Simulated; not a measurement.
# Charge state −1 of O_i (8-fold void) in SiO2 (P3_221), part 3 of 3

One charge state (−1) of a self-interstitial in SiO2 (P3_221), run in a cell of 72 host atoms with 1 O put in.

Plane-wave PAW DFT, PBEsol, HSE06 and PBE0; relaxation and single points of a defect supercell at fixed charge in a uniform background.

So far. Step 4 (Single point): Under HSE06 at the zone centre alone, the highest filled state is spin up, spread over 3 of 73 atoms, and the lowest empty one, 4.13 eV above it, is spin down, spread over 2 of 73 atoms.

## (5) Single point on the relaxed structure

Level of this step: plane-wave PAW DFT, HSE06; single point of a supercell at fixed charge in a uniform background; PAW set soft_1.

The energy is taken again at one point at (¼, ¼, ¼), on the same structure.

The sampling is now one point at (¼, ¼, ¼).

qm1_M1.hybq/input.yaml

```yaml
crystal:
  checkpoint: "../qm1_M1.hrelax.run"
  host: checkpoint
total_charge: -1
basis:
  ecutwfc: 420
  xc_grid: 2
hamiltonian:
  xc: hse06
  pseudopotentials: { kind: paw, paw: { folder: soft_1 } }
kpoints:
  mp_grid: { grid: [1, 1, 1], shift: [0.25, 0.25, 0.25] }
magnetization:
  spin_polarized: true
  initial_magnetization: 1
  spin_locking: { lock_magnetization: hard }
scf:
  occupations: { method: fermi_dirac, width: 0.01 }
  max_iter: 80
output:
  forces: true
  charged_corrections:
    epsilon: [2.49, 2.49, 2.52]
    static_epsilon: [4.63, 4.63, 4.85]
    defect_position: [1.0, 0.17373, 0.416667]
  eigenvalues: true
checkpoint:
  read: "../qm1_M1.hrelax.run"
  write: "../qm1_M1.hybq.run"
  compress: false
  write_wavefunctions: false
  write_every: 100000
```

Command:

```
> dft run input.yaml --threads 8 --pin off --max-ram 18841MiB --backend cpu --events-out ev --progress --plain --runs-dir out
```

Numbers of over 12 decimals in the logs are rounded to 6 here.

Output:

```text
[...]
Warning: kpoints.mp_grid.shift: disabling space-group detection — at a shift other than 0 and half a step a hybrid functional's run that is held to the crystal's symmetry can end above its lowest state, and by default nothing tells of it, so the full k-mesh [...]
[...]
Crystal: 73 atoms, lattice volume = 923.038 Å³
Basis set: ecut = 420 eV, 18049 PW (Γ), exchange–correlation on 144×144×150 points (8 copies of the dense FFT grid, shifted against one another)
Bands: 269, of which v1, the nominal top of the filled ones, is band 196 counted from 1 (195 counted from 0)
Symmetry: 1 space group operations
k-points: 1
[...]
Frozen-core exchange: fock
[...]
Fermi energy:    3.937632 (↑ 5.779676, ↓ 3.913083) eV
[...]
--- Forces (eV/Å), atoms counted from 1 ---
  atom   1  Si     0.00422215     0.00566417    -0.00078904
  atom   2  Si     0.00560265     0.00062302    -0.00598483
  [... 1 atom left out ...]
  atom   4  O     -0.00150528    -0.00232903     0.00072913
  atom   5  O     -0.00457168    -0.00641570    -0.00131263
  [... 1 atom left out ...]
  atom   7  O      0.00394421     0.00404050    -0.00625771
  [... 3 atoms left out ...]
  atom  11  Si     0.00425754     0.00010662     0.00541712
  [... 3 atoms left out ...]
  atom  15  O     -0.00309032     0.00806489     0.00309827
  [... 23 atoms left out ...]
  atom  39  Si     0.00070568    -0.00196117     0.00076862
  [... 3 atoms left out ...]
  atom  43  O      0.01332166    -0.00328863    -0.00839511
  [... 9 atoms left out ...]
  atom  53  O     -0.00537105    -0.00833376    -0.00594689
  [... 5 atoms left out ...]
  atom  59  O     -0.02008757     0.01132630    -0.01604179
  [... 13 atoms left out ...]
  atom  73  O      0.00342291     0.00059936     0.01022557
  max |Σ_I F_I| component: 4.05e-4 eV/Å
[...]
--- Band table (eV) ---
[...]
[key lines of the parts left out:]
Magnetization: 1.0000 μB (196.0000 up, 195.0000 down)
Free energy (F): -43143.836621 eV
```

It took 4.5 min on 8 threads of Arm Neoverse V2, shared host; peak memory 4.3 GiB.

Under HSE06 at one point at (¼, ¼, ¼) the largest force component on this structure is 0.02 eV/Å. Filled and empty levels lie 4.13 eV apart.

The largest moments in the atoms' spheres: O73 0.46, O45 0.39, O42 0.01, O7 0.01, Si39 0.00, Si1 0.00 μB.

## (6) Single point, PBE0

PBE0 on the same structure is run to see how far the result rests on the functional; the sampling changes too, to the zone centre alone, so differences hold both changes.

The sampling is now the zone centre alone.

qm1_M1.hyb2/input.yaml, as its differences from qm1_M1.hybq/input.yaml of step 5:

```diff
@@ -8,6 +8,6 @@
 hamiltonian:
-  xc: hse06
+  xc: pbe0
   pseudopotentials: { kind: paw, paw: { folder: soft_1 } }
 kpoints:
-  mp_grid: { grid: [1, 1, 1], shift: [0.25, 0.25, 0.25] }
+  mp_grid: { grid: [1, 1, 1] }
 magnetization:
@@ -28,3 +28,3 @@
   read: "../qm1_M1.hrelax.run"
-  write: "../qm1_M1.hybq.run"
+  write: "../qm1_M1.hyb2.run"
   compress: false
```

Output:

```text
[...]
Warning: checkpoint.read: hamiltonian.xc differs: saved hse06, current pbe0; the SCF iterates under this deck's functional from the saved state
[...]
Crystal: 73 atoms, lattice volume = 923.038 Å³
Basis set: ecut = 420 eV, 18049 PW (Γ), exchange–correlation on 144×144×150 points (8 copies of the dense FFT grid, shifted against one another)
Bands: 269, of which v1, the nominal top of the filled ones, is band 196 counted from 1 (195 counted from 0)
Symmetry: 1 space group operations
[...]
k-points: 1
[...]
Frozen-core exchange: fock
[...]
SCF iter   1: F=—  HF=-43152.313783 eV  |F-HF|=—  |Δ(HF+E_count)|=         —  Δρ=2.32e-4 (↑2.30e-4 ↓2.32e-4)  dr2=1.43e-3  dr2_m=1.20e-5  M=1.000 μB ∫|m|=1.167 μB  β_m=0.30  ethr=8.67e-9  ⟨swp⟩=12.0  Hψ=3624  notcnv=0
[...]
Fermi energy:    3.927618 (↑ 5.348889, ↓ 3.893170) eV
[...]
--- Forces (eV/Å), atoms counted from 1 ---
  atom   1  Si     0.00716180     0.00615844    -0.00380609
  atom   2  Si     0.00570832     0.00093807    -0.00505095
  [... 1 atom left out ...]
  atom   4  O      0.00649442     0.00664580     0.00706404
  atom   5  O      0.00013095    -0.00757082    -0.00467070
  [... 1 atom left out ...]
  atom   7  O      0.00104992     0.00028485     0.00038472
  [... 3 atoms left out ...]
  atom  11  Si     0.00363391    -0.00168130     0.00385060
  [... 3 atoms left out ...]
  atom  15  O     -0.00437513     0.00578013    -0.00446841
  [... 23 atoms left out ...]
  atom  39  Si    -0.00796272    -0.01159611     0.00977063
  [... 3 atoms left out ...]
  atom  43  O      0.00881962    -0.00070877     0.00136039
  [... 9 atoms left out ...]
  atom  53  O     -0.00663326    -0.00679692    -0.00014376
  [... 5 atoms left out ...]
  atom  59  O     -0.00449048     0.00249556    -0.01319030
  [... 13 atoms left out ...]
  atom  73  O     -0.00354135     0.00221491     0.00617125
  max |Σ_I F_I| component: 4.42e-4 eV/Å
[...]
--- Band table (eV) ---
[...]
[key lines of the parts left out:]
Magnetization: 1.0000 μB (196.0000 up, 195.0000 down)
Free energy (F): -43152.321818 eV
```

It took 98 s on 8 threads; peak memory 2.6 GiB.

Under PBE0 at the zone centre alone the largest force component on this structure is 0.01 eV/Å. Filled and empty levels lie 4.93 eV apart, against 4.13 eV under HSE06 at the same k-points.

The largest moments in the atoms' spheres: O73 0.46, O45 0.39, O42 0.01, O7 0.01, Si39 0.00, Si1 0.00 μB.

## (7) Summary of results

```yaml
charge: −1
total_moment: 1.00 μB, locked in the input
energy_gained_in_the_first_finished_relaxation_of_this_state_as_set_up: 5.90 eV, from the start as set up
largest_displacement_from_the_places_given_at_the_start_hse06: 1.65 Å, counted against the far atoms
neighbours_of_o73_hse06: Si 1.70, Si 1.83, O 1.98, O 2.43, O 2.53, O 2.54 Å
highest_filled_state_at_the_first_k_point: spin up, spread over 3 of 73 atoms
lowest_empty_state_at_the_first_k_point: 4.13 eV above it, spin down, spread over 2 of 73 atoms
largest_moment_in_an_atom_s_sphere: 0.46 μB on O73, 1.6 Å from the centre
largest_contact_hyperfine_coupling: 54 MHz (29Si, Si1)
largest_moment_in_an_atom_s_sphere: 0.46 μB on O73, 1.6 Å from the centre
largest_moment_in_an_atom_s_sphere: 0.46 μB on O73, 1.6 Å from the centre
```

In words: At charge −1 the cell relaxes by 5.90 eV from its start (a figure that depends in part on that start) in its first finished relaxation; after the last one (HSE06) atoms stand up to 1.65 Å from the places given at the start; at the first k-point the highest filled state is spread over 3 of 73 atoms and the lowest empty one lies 4.13 eV above it. The energy fell by 5.900 eV from the randomly displaced start; against the sites as typed, O73 ends farthest off, by 1.64 Å, once the mean shift is taken out. O73 ends 1.64 Å from where it was put, so the defect's name tells the start alone. Under HSE06, from the first step to the last the energy fell by 0.197 eV, and the largest move was 0.07 Å (O7). What this leaves open: sampling at the zone centre alone can move energies of charged and open-shell states by tenths of an eV or more in cells of this size; the structures are those of HSE06.

[Logs are printed without paths, hosts, clocks, repeated set-up lines and the standing remarks that a program may print on its own settings, such as how far it seeks lower states.]

[Hosts, paths, dates, database ids (printed as entryN), source tags and the programs' standing remarks are cut or masked in the printed files.]

[A defect's name tells the site on which it was built; relaxed atoms can leave that site.]

[For some hosts the program warned that the k-mesh of the response run may be too coarse for force constants and the static dielectric constant; such warnings are not shown here.]
